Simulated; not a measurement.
## One crystal, many levels of theory: GaS (layers cut from the bulk crystal)

Aim: the gap of GaS (layers cut from the bulk crystal) at several levels of theory on one structure, with the time that each takes.

Calculated with an electronic-structure code; density functionals, hybrids and G0W0, plane waves, PAW.

## 1. Starting point

The cell holds 4 atoms: 2 S and 2 Ga. Cell: a = 3.548 Å, b = 3.548 Å, c = 32.400 Å, α = 90.0°, β = 90.0°, γ = 120.0°. It derives from GaS. Vacuum lies along c.

The structure was relaxed with PBEsol-D3(BJ). At the settings of the band run the largest force is still 0.05 eV/Å. The runs that relaxed it are not among those shown. The Coulomb interaction is cut off across the vacuum.

The logs state that the PAW files were generated under PBE.

## 2. PBEsol on the 6×6×1 mesh

Levels along a band path and on the mesh show where this functional puts the band edges.

This step: DFT, PBEsol, plane waves, PAW; PAW set soft_1.

Input file input.yaml:

```yaml
crystal:
  lattice:
    - [3.5480362344, 0.0, 0.0]
    - [-1.7740181172, 3.0726895126, 0.0]
    - [0.0, 0.0, 32.4]
  atoms:
    - { symbol: S, position: [0.7619484642, 0.2380515358, 0.4289534017] }
    - { symbol: Ga, position: [0.0952817975, 0.9047182025, 0.4626543761] }
    - { symbol: Ga, position: [0.0952817975, 0.9047182025, 0.5373456239] }
    - { symbol: S, position: [0.4286151308, 0.5713848692, 0.5710465983] }
  periodic: [true, true, false]
kpoints:
  mp_grid: { grid: [6, 6, 1] }
  band_path:
    path:
      - [0, 0, 0]
      - [0.5, 0, 0]
      - [0.3333333333333, 0.3333333333333, 0]
      - [0, 0, 0]
    npoints: 10
hamiltonian:
  xc: pbesol
  pseudopotentials: { kind: paw, paw: { folder: soft_1 }, xc_functional: pbe }
scf:
  occupations: { method: fermi_dirac, width: 0.02 }
  n_extra_bands: 5
output:
  eigenvalues: true
  forces: true
  stress: true
  write_density: true
  write_potential: true
  elf: true
  volumetric_format: npy
```

Started as:

```sh
$ dft run input.yaml --threads 4 --pin off --max-ram 17510MiB --backend cpu --events-out ev --progress --plain --runs-dir out
```

Numbers of over 12 decimals in the logs are rounded to 6 here.

The program printed:

```text
scf.n_extra_bands = 5 over 19 filled bands (N_el = 38.0): the run solves 24 bands
Engine: dft, aarch64-unknown-linux-gnu
Pseudopotentials: kind: paw
Pseudopotential: S, paw, valence charge 6, recommended cutoff 420 eV (normal), soft_1/S.paw
Pseudopotential: Ga, paw, valence charge 13, recommended cutoff 420 eV (normal), soft_1/Ga.paw
Functional definition: PBEsol
  exchange = pbesol_x
  correlation = pbesol_c
Crystal: 4 atoms, lattice volume = 353.225 Å³
Basis set: ecut = 420 eV, 6811 PW (Γ), exchange–correlation on 48×48×450 points (8 copies of the dense FFT grid, shifted against one another)
Bands: 24, of which v1, the nominal top of the filled ones, is band 19 counted from 1 (18 counted from 0)
Symmetry: 12 space group operations
Space group: P-3m1 (ITA 164), of the structure as read, at distance tolerance 7.1e-5 Å
k-points: 7 of 36
Non-local potential: S, projectors of the file, l = 0: 2, l = 1: 2, l = 2: 1
Non-local potential: Ga, projectors of the file, l = 0: 2, l = 1: 2, l = 2: 3, l = 3: 1
PAW form: soft (Blöchl's): semilocal exchange-correlation on the pseudo side does not see the compensation charge
PAW frozen core: S, regenerated for the run's functional, and the local potential with it (the file was generated under x = pbe(κ = 0.804, μ = 0.219515), c = pbe(β = 0.066725))
PAW frozen core: Ga, regenerated for the run's functional, and the local potential with it (the file was generated under x = pbe(κ = 0.804, μ = 0.219515), c = pbe(β = 0.066725))
PAW one-centre angular grid: S, 110 points (default); XC on 64 Gauss nodes
PAW one-centre angular grid: Ga, 590 points (default); XC on 64 Gauss nodes
Initial density: superposition of atomic densities (neutral atoms: chi_scale 0, normalization atom)
Initial wavefunctions: pseudopotential atomic-orbital guess
Functional: x = pbesol(κ = 0.804, μ = 0.123457), c = pbesol(β = 0.046)
SCF iter   1: F=—  HF=-9259.193066 eV  |F-HF|=—  |Δ(HF+E_count)|=         —  Δρ=2.08e-2  dr2=1.61e0  ethr=3.10e-3  ⟨swp⟩=14.7  Hψ=1321  notcnv=0
preconditioner: auto → Resta (q_TF=auto, 1.882 Å⁻¹)  ε∞=1.7  [insulator: Δε(μ)=2.818 eV  Ē_g=14.232 eV  σ=0.020 eV  W_gap=1.00  n_scr=18 (ndim 8)  ℏωp=12.2 eV  f_vac=0.737  D(μ)=0.00/eV (n_scr^D=0)  ε∞_Penn≈1.7  vacuum switching on, ρ_ref=1.5e-2 e/Å³]
SCF iter   2: F=—  HF=-9258.820833 eV  |F-HF|=—  |Δ(HF+E_count)|=   3.72e-1  Δρ=1.11e-2  dr2=3.53e-1  ethr=3.10e-3  ⟨swp⟩=4.9  Hψ=460  notcnv=0  defer=7
SCF iter   3: F=—  HF=-9258.794236 eV  |F-HF|=—  |Δ(HF+E_count)|=   2.66e-2  Δρ=4.81e-3  dr2=1.11e-1  ethr=9.30e-4  ⟨swp⟩=4.7  Hψ=425  notcnv=0  defer=7
SCF iter   4: F=—  HF=-9258.777630 eV  |F-HF|=—  |Δ(HF+E_count)|=   1.66e-2  Δρ=1.32e-3  dr2=4.62e-3  ethr=2.93e-4  ⟨swp⟩=4.3  Hψ=393  notcnv=0  defer=7
SCF iter   5: F=—  HF=-9258.778192 eV  |F-HF|=—  |Δ(HF+E_count)|=   5.62e-4  Δρ=3.73e-4  dr2=2.97e-4  ethr=1.22e-5  ⟨swp⟩=3.1  Hψ=385  notcnv=0  defer=7
SCF iter   6: F=—  HF=-9258.778074 eV  |F-HF|=—  |Δ(HF+E_count)|=   1.18e-4  Δρ=1.15e-4  dr2=3.01e-5  ethr=7.81e-7  ⟨swp⟩=2.6  Hψ=340  notcnv=0  defer=7
SCF iter   7: F=—  HF=-9258.778050 eV  |F-HF|=—  |Δ(HF+E_count)|=   2.47e-5  Δρ=2.16e-5  dr2=2.05e-6  ethr=7.91e-8  ⟨swp⟩=3.4  Hψ=380  notcnv=0  defer=7
SCF iter   8: F=-9258.778051 eV  HF=-9258.778051 eV  |F-HF|=1.10e-7  |Δ(HF+E_count)|=   1.25e-6  Δρ=5.57e-6  dr2=8.18e-8  ethr=2.63e-10  ⟨swp⟩=24.1  Hψ=2121  notcnv=0
SCF 1 converged in 8 iterations: F = -9258.778051 eV  dr2 = 8.18e-8
[...]
NSCF: frozen V_eff on 31 k-points
SCF converged after 8 iterations
Free energy (F): -9258.778051 eV
Harris-Foulkes:  -9258.778051 eV  (|F-HF|=1.10e-7)
Internal energy: -9258.778051 eV  (E = F + TS)
E sigma→0 (E₀):  -9258.778051 eV
Fermi energy:    -4.924672 eV
--- Per-component energies (eV) ---
  E_band       = -610.178196
  E_kinetic    = 435.070113
  E_local      = -76873.749037  (includes V_loc(G=0)·N_el)
  E_nonlocal   = -114.524285
  E_hartree    = 38526.776139
  E_xc         = -301.515526
  E_vxc        = -276.972001  (∫ρ·V_xc dr)
  E_paw        = -5088.726467  (= ΣΔE_a)
  E_vpaw       = -833.540233  (= ΣTr[D̂ρ^β])
  E_aug_tail   = -0.000409  (compensation charges beyond the density's cutoff)
  E_ewald      = 34156.041565
  E_core_change = 1.849857  (= ΣΔE_core)
  E_smearing   = -0.000000  (= −TS)
  E_closure    = 0.000000  (closes the sum)
  Σ components = -9258.778051   (vs F -9258.778051, Δ=0.00e0)
--- Forces (eV/Å), atoms counted from 1 ---
  atom   1  S     -0.00000000     0.00000000    -0.05137733
  atom   2  Ga     0.00000000     0.00000000    -0.03255251
  atom   3  Ga     0.00000000    -0.00000000     0.03255251
  atom   4  S     -0.00000000    -0.00000000     0.05137733
  max |Σ_I F_I| component: 1.39e-17 eV/Å
--- 2D stress c σ (N/m, compression-positive) ---
        1.046840      -0.000000       0.000000
        0.000000       1.046840       0.000000
        0.000000       0.000000       0.000000
  P = ½ c Tr σ = 1.0468 N/m
--- Band table (eV; the first three rows and the last of 7) ---
  k-point 0: bands = [... 15 lower, -7.0132, -6.9398, -6.9398, -6.3805, -3.5583, -2.4546, -0.8060, -0.8060, ... 1 higher]
  k-point 1: bands = [... 15 lower, -8.3695, -7.4444, -7.3046, -6.2706, -2.7132, -1.9364, -1.4147 (-1.4147°), -0.3750, ... 1 higher]
  k-point 2: bands = [... 15 lower, -8.5953, -8.1204, -7.9123, -6.6442, -3.4554, -2.8088, -2.2142, -0.1756, ... 1 higher]
  k-point 6: bands = [... 15 lower, -10.3730, -8.1903, -8.1903, -7.6744, -2.8480, -2.8480, -2.2465, 1.2265, ... 1 higher]
  ° read free of the cell's end (the report's vacuum.weakly_bound_levels)
```

The job ended after 3.1 s (4 threads of Arm Neoverse V2, shared host; peak memory 0.62 GiB).

Reading the cycles: dr2 is the Hartree energy of the density residual (eV), the measure of convergence; HF is the Harris–Foulkes estimate of the energy, which meets the free energy F at convergence.

This step gave:

```yaml
filled_bands: 19
gap: 2.672 eV
valence_top_at: k = (0.100, 0.100, 0.000)
conduction_bottom_at: M
least_direct_gap: 2.822 eV
cell_height: 32.4 Å
thickness_between_outer_atoms: 4.604 Å
ionisation_potential_top_face: 6.263 eV
electron_affinity_top_face: 3.591 eV
```

Over mesh and path the gap is 2.672 eV, from k = (0.100, 0.100, 0.000) to k = (0.500, 0.000, 0.000). The least direct gap found is 2.822 eV, at k = Γ. On the 6×6×1 mesh alone the same run gives 2.679 eV, so that mesh misses an edge of PBEsol: 2.679 − 2.672 = +0.007 eV.

## 3. PBEsol+SOC on the 6×6×1 mesh

This run has two-component orbitals with spin-orbit coupling.

This step: DFT, PBEsol with spin-orbit coupling, plane waves, PAW; PAW set soft_1.

input.yaml, the sections that differ from step 2:

```yaml
kpoints:
  mp_grid: { grid: [6, 6, 1] }
  band_path:
    path:
      - [0.0, 0.0, 0.0]
      - [0.5, 0.0, 0.0]
      - [0.3333333333, 0.3333333333, 0.0]
      - [0.1, 0.1, 0.0]
    npoints: 1
hamiltonian:
  xc: pbesol
  pseudopotentials: { kind: paw_fr, paw: { folder: soft_1 }, xc_functional: pbe }
scf:
  occupations: { method: fixed }
  n_extra_bands: 10
magnetization:
  noncollinear: true
  spin_orbit: true
# crystal, output: as in step 2
```

The program printed:

```text
[...]
non-collinear run that drives no moment, with spin-orbit: no starting moment large enough to seed its density (crystal.atoms[].spin), no starting occupations that ask for one, no magnetisation constraint and no magnetic field, so the semilocal B_xc is pinned to zero
Crystal: 4 atoms, lattice volume = 353.225 Å³
Basis set: ecut = 420 eV, 6811 PW (Γ), exchange–correlation on 48×48×450 points (8 copies of the dense FFT grid, shifted against one another)
Bands: 48, of which v1, the nominal top of the filled ones, is band 38 counted from 1 (37 counted from 0)
Symmetry: 12 space group operations + 12 with time reversal
[...]
k-points: 7 of 36
Projection manifold: j_resolved (fully-relativistic pseudo-atomic orbitals)
[...]
atom   1  S      0.00000000     0.00000000    -0.05000266
  atom   2  Ga     0.00000000     0.00000000    -0.03186363
  atom   3  Ga     0.00000000    -0.00000000     0.03186363
  atom   4  S     -0.00000000    -0.00000000     0.05000266
  max |Σ_I F_I| component: 6.94e-18 eV/Å
--- 2D stress c σ (N/m, compression-positive) ---
        1.037524       0.000000       0.000000
        0.000000       1.037524       0.000000
        0.000000       0.000000       0.000000
  P = ½ c Tr σ = 1.0375 N/m
--- Band table (eV; the first three rows and the last of 7) ---
  k-point 0: bands = [... 34 lower, -6.9042, -6.9042, -6.3763, -6.3763, -3.5575, -3.5575, -2.4557, -2.4557, ... 6 higher]
  k-point 1: bands = [... 34 lower, -7.3047, -7.3047, -6.2691, -6.2691, -2.7131, -2.7131, -1.9367, -1.9367, ... 6 higher]
  k-point 2: bands = [... 34 lower, -7.9125, -7.9125, -6.6432, -6.6432, -3.4550, -3.4550, -2.8080, -2.8080, ... 6 higher]
  k-point 6: bands = [... 34 lower, -8.1815, -8.1815, -7.6741, -7.6741, -2.8610, -2.8610, -2.8337, -2.8337, ... 6 higher]
  ° read free of the cell's end (the report's vacuum.weakly_bound_levels)
[key lines of the parts left out:]
SCF converged after 9 iterations
Magnetization: |M| = 0.0000 μB,  M = (+0.0000, +0.0000, +0.0000) μB
Free energy (F): -9258.940406 eV
Fermi energy:    -6.269135 eV
```

Elapsed: 13 s, on 4 threads; peak memory 1.3 GiB.

This step gave:

```yaml
gap: 2.671 eV
valence_top_at: k = (0.100, 0.100, 0.000)
conduction_bottom_at: M
least_direct_gap: 2.819 eV
cell_height: 32.4 Å
thickness_between_outer_atoms: 4.604 Å
ionisation_potential_top_face: 6.262 eV
electron_affinity_top_face: 3.591 eV
```

Over mesh and listed points the gap is 2.671 eV, from k = (0.100, 0.100, 0.000) to k = (0.500, 0.000, 0.000). The least direct gap found is 2.819 eV, at k = Γ. On the 6×6×1 mesh alone the same run gives 2.678 eV, so that mesh misses an edge of PBEsol+SOC: 2.678 − 2.671 = +0.007 eV. PBEsol+SOC against PBEsol: 2.671 − 2.672 = −0.001 eV, with the same mesh, set of files (read in its fully relativistic form for the spin-orbit run) and cutoff, and both edges at the same k points. The spin-orbit run sees mesh and listed points alone, so its gap is an upper bound: the coupling can move an edge off these points, and the change over the zone, its sign included where it is small, is not known.

## 4. HSE06 on the 6×6×1 mesh

HSE06 mixes in a quarter of exact exchange at short range.

This step: DFT, HSE06, plane waves, PAW; PAW set soft_1.

input.yaml, the sections that differ from step 3:

```yaml
hamiltonian:
  xc: hse06
  pseudopotentials: { kind: paw, paw: { folder: soft_1 } }
scf:
  occupations: { method: fixed }
  n_extra_bands: 5
output:
  eigenvalues: true
# crystal, kpoints: as in step 3
# magnetization: removed
```

The program printed:

```text
[...]
davidson cushion auto → on  (no smearing: the cushion is to keep the highest requested band from converging to the state above it; pin scf.eigensolver.cushion to override)
Crystal: 4 atoms, lattice volume = 353.225 Å³
Basis set: ecut = 420 eV, 6811 PW (Γ)
Bands: 24, of which v1, the nominal top of the filled ones, is band 19 counted from 1 (18 counted from 0)
[... 1 set-up line as in the run before ...]
[...]
k-points: 7 of 36
[...]
k-point 0: bands = [... 15 lower, -7.7013, -7.6262, -7.6262, -6.9736, -3.0323, -1.8796, -0.3417, -0.2715, ... 1 higher]
  k-point 1: bands = [... 15 lower, -9.1484, -8.1584, -8.0144, -6.8720, -2.1943, -1.4133, -0.8996, 0.0117, ... 1 higher]
  k-point 2: bands = [... 15 lower, -9.4405, -8.8855, -8.6709, -7.2624, -3.1220, -2.2906, -1.7597, 0.3759, ... 1 higher]
  k-point 6: bands = [... 15 lower, -11.2873, -9.0253, -9.0253, -8.3211, -2.5527, -2.5527, -1.6664, 2.0237, ... 1 higher]
  the weakly bound empty levels are not read free of the cell's end (exact_exchange)
[key lines of the parts left out:]
Free energy (F): -9374.918013 eV
Fermi energy:    -6.872035 eV
```

It took 78 s on 4 threads; peak memory 4.7 GiB; 4.9 min of CPU time.

Numbers from this step:

- gap: 3.518 eV
- valence top at: k = (0.100, 0.100, 0.000)
- conduction bottom at: M
- least direct gap: 3.941 eV
- ionisation potential (top face): 6.865 eV
- electron affinity (top face): 3.346 eV
- exact-exchange fraction: 0.25

Over mesh and listed points the gap is 3.518 eV, from k = (0.100, 0.100, 0.000) to k = (0.500, 0.000, 0.000). The least direct gap found is 3.941 eV, at k = Γ. On the 6×6×1 mesh alone the same run gives 3.526 eV, so that mesh misses an edge of HSE06: 3.526 − 3.518 = +0.008 eV. HSE06 against PBEsol: 3.518 − 2.672 = +0.846 eV, with the same mesh, files and cutoff, and both edges at the same k points.

## 5. G0W0@PBEsol, 6×6×1 mesh, 283 empty bands, screening to 50 eV, PAW set soft_1 files

G0W0 replaces the xc potential by a self-energy built once from the orbitals of the start. Levels are corrected in the window of bands that the input names, at points of the mesh.

This step: G0W0 on PBEsol, plane waves, PAW; PAW set soft_1.

Input file input.yaml:

```yaml
crystal:
  lattice:
    - [3.5480362344, 0.0, 0.0]
    - [-1.7740181172, 3.0726895126, 0.0]
    - [0.0, 0.0, 32.4]
  atoms:
    - { symbol: S, position: [0.7619484642, 0.2380515358, 0.4289534017] }
    - { symbol: Ga, position: [0.0952817975, 0.9047182025, 0.4626543761] }
    - { symbol: Ga, position: [0.0952817975, 0.9047182025, 0.5373456239] }
    - { symbol: S, position: [0.4286151308, 0.5713848692, 0.5710465983] }
  periodic: [true, true, false]
kpoints:
  mp_grid: { grid: [6, 6, 1] }
hamiltonian:
  xc: pbesol
  pseudopotentials: { kind: paw, paw: { folder: soft_1 }, xc_functional: pbe }
scf:
  occupations: { method: fixed }
  convergence: { dr2_threshold: 1.0e-10 }
gw:
  n_empty_bands: 283
  ecut_chi: 50.0
  qp_bands: [v2, c2]
  qp_kpoints: band_edges
  screening: { model: contour_deformation }
```

The program printed:

```text
[...]
Crystal: 4 atoms, lattice volume = 353.225 Å³
Basis set: ecut = 420 eV, 6811 PW (Γ)
Bands: 23, of which v1, the nominal top of the filled ones, is band 19 counted from 1 (18 counted from 0)
[... 1 set-up line as in the run before ...]
[...]
k-points: 7 of 36
[...]
1    21     -1.9361    -9.0058    -3.7460   -13.9043  0.7757    -0.7550    -0.7837  root
[...]
6    18     -8.1900   -17.7903     2.7292   -14.3820  0.7289    -8.8854    -8.8691  root
     6    19     -7.6740   -15.9757     1.7500   -13.5984  0.7664    -8.3083    -8.3014  root
     6    20     -2.8476    -7.4781    -3.3754   -11.6107  0.7855    -2.0810    -2.0905  root
     6    21     -2.8476    -7.4781    -3.3754   -11.6107  0.7855    -2.0810    -2.0905  root
[key lines of the parts left out:]
SCF converged after 11 iterations
Free energy (F): -9258.778177 eV
Fermi energy:    -6.270249 eV
```

Wall time 69 s (4 threads); peak memory 1.8 GiB; 4.4 min of CPU time.

This step gave:

| Item | Value |
| --- | --- |
| bands summed | 302 |
| plane waves in the screening matrix | 265 |
| G0W0 gap over the corrected points | 4.033 eV |
| k of the valence top | 0, 0.1667, 0 |
| k of the conduction bottom | 0, -0.5, 0 |
| starting gap on the mesh | 2.679 eV |
| Z at the valence top | 0.7668 |
| Z at the conduction bottom | 0.7889 |
| least direct G0W0 gap over the corrected points | 4.571 eV |

Over all 7 irreducible mesh points the G0W0 gap is 4.033 eV, from k = (0.000, 0.167, 0.000) to k = (0.000, -0.500, 0.000). The PBEsol gap of this run on the mesh is 2.679 eV. The two states that bound the G0W0 gap lie that far apart at the start, so the correction of the gap is 4.033 − 2.679 = +1.354 eV.

## 6. Gap and time by level

Each gap is the least one over the points named; times are wall times on shared hosts, not benchmarks. A G0W0 time includes the run's own self-consistent start. Runs with listed points see these and the mesh alone, so an edge that moves elsewhere is missed. Rows marked * are further runs, not shown as steps, whose inputs differ from the G0W0 step on the same start in the columns given; solver thresholds can differ too. Symmetry makes (0.500, 0.000, 0.000) and (0.000, -0.500, 0.000) one point.

```csv
level,mesh,"files, cutoff","bands summed, screening",points,gap (eV),valence top,conduction bottom,least direct gap (eV),time
PBEsol,6×6×1,"soft_1 PAW, 420 eV",-,mesh and path,2.672,"(0.100, 0.100, 0.000)","(0.500, 0.000, 0.000)",2.822,3.1 s
PBEsol+SOC,6×6×1,"soft_1 PAW, 420 eV",-,mesh and listed points,2.671,"(0.100, 0.100, 0.000)","(0.500, 0.000, 0.000)",2.819,13 s
HSE06,6×6×1,"soft_1 PAW, 420 eV",-,mesh and listed points,3.518,"(0.100, 0.100, 0.000)","(0.500, 0.000, 0.000)",3.941,78 s
G0W0@PBEsol*,6×6×1,"soft_1 PAW, 420 eV","137, 28 eV",all 7 irreducible mesh points,3.966,"(0.000, 0.167, 0.000)","(0.000, -0.500, 0.000)",4.560,24 s
G0W0@PBEsol,6×6×1,"soft_1 PAW, 420 eV","302, 50 eV",all 7 irreducible mesh points,4.033,"(0.000, 0.167, 0.000)","(0.000, -0.500, 0.000)",4.571,69 s
```

## 7. Summary of results

```yaml
pbesol_over_mesh_and_path: 2.672 eV
pbesol_soc_over_mesh_and_listed_points: 2.671 eV
hse06_over_mesh_and_listed_points: 3.518 eV
g0w0_pbesol_302_bands_6x6x1_over_all_7_irreducible_mesh_points: 4.033 eV
known_limits: finite bands, screening cutoff and k mesh; no spin-orbit coupling in G0W0; d shells not analysed; screening cutoff under 40 eV in some runs
```

In words: The rows run from 2.671 eV (PBEsol+SOC) to 4.033 eV (G0W0@PBEsol (302 bands, 6×6×1)). They differ in bands and screening cutoff of G0W0 and the points over which the gap was sought as well as in level, so only pairs that share these are like for like. PBEsol+SOC against PBEsol: 2.671 − 2.672 = −0.001 eV, with the same mesh, set of files (read in its fully relativistic form for the spin-orbit run) and cutoff, and both edges at the same k points. The spin-orbit run sees mesh and listed points alone, so its gap is an upper bound: the coupling can move an edge off these points, and the change over the zone, its sign included where it is small, is not known. HSE06 against PBEsol: 3.518 − 2.672 = +0.846 eV, with the same mesh, files and cutoff, and both edges at the same k points. G0W0@PBEsol (302 bands, 6×6×1) moves the gap of its own start on the mesh by 4.033 − 2.679 = +1.354 eV, between the same two levels. Over mesh and path, PBEsol puts the valence top at k = (0.100, 0.100, 0.000), where no G0W0 correction was computed. The G0W0 gap over the whole zone is therefore not known from this run; at its settings it can only be equal to or under the 4.033 eV found, and no correction is carried over from another point. For the start itself the gap is 2.672 eV over mesh and path and 2.679 eV on the mesh of the G0W0 run. What spin-orbit coupling does to the G0W0 levels was not computed, so no sum with the G0W0 gap is formed. For G0W0@PBEsol: from 137 bands and 28 eV to 302 bands and 50 eV the gap moves by 4.033 − 3.966 = +0.067 eV; bands and screening cutoff rise together, so their parts are not told apart. Two runs can't test a law of convergence, so the limit is not known. The G0W0 runs are scalar-relativistic. One-shot GW is known to converge slowly in bands for compounds with shallow d shells. The cell holds Ga; the filling of the d shell and its place against the gap were not analysed here. No pair of G0W0 runs that differ in the mesh alone is shown (6×6×1 is a supercell whose nearest images lie 21 Å apart), so the error from the mesh is not known here. G0W0 is shown with one set of atomic data (soft_1 PAW), so the error from the files is not known here. A screening cutoff under 40 eV is crude: G0W0@PBEsol with 137 bands at 28 eV.

[Paths, hosts, dates, memory and timing lines, banners, echoed tables and standing remarks are left out of the program output.]

[Logs are printed without paths, hosts, clocks, repeated set-up lines and the standing remarks that a program may print on its own settings, such as how far it seeks lower states.]

[Runs of the session that timed out or met a known fault of the program may be left out.]

[Cells called generated may have been cut or substituted from an entry of the Crystallography Open Database or the Materials Project.]

[Hosts, paths, dates, database ids (printed as entryN), source tags and the programs' standing remarks are cut or masked in the printed files.]
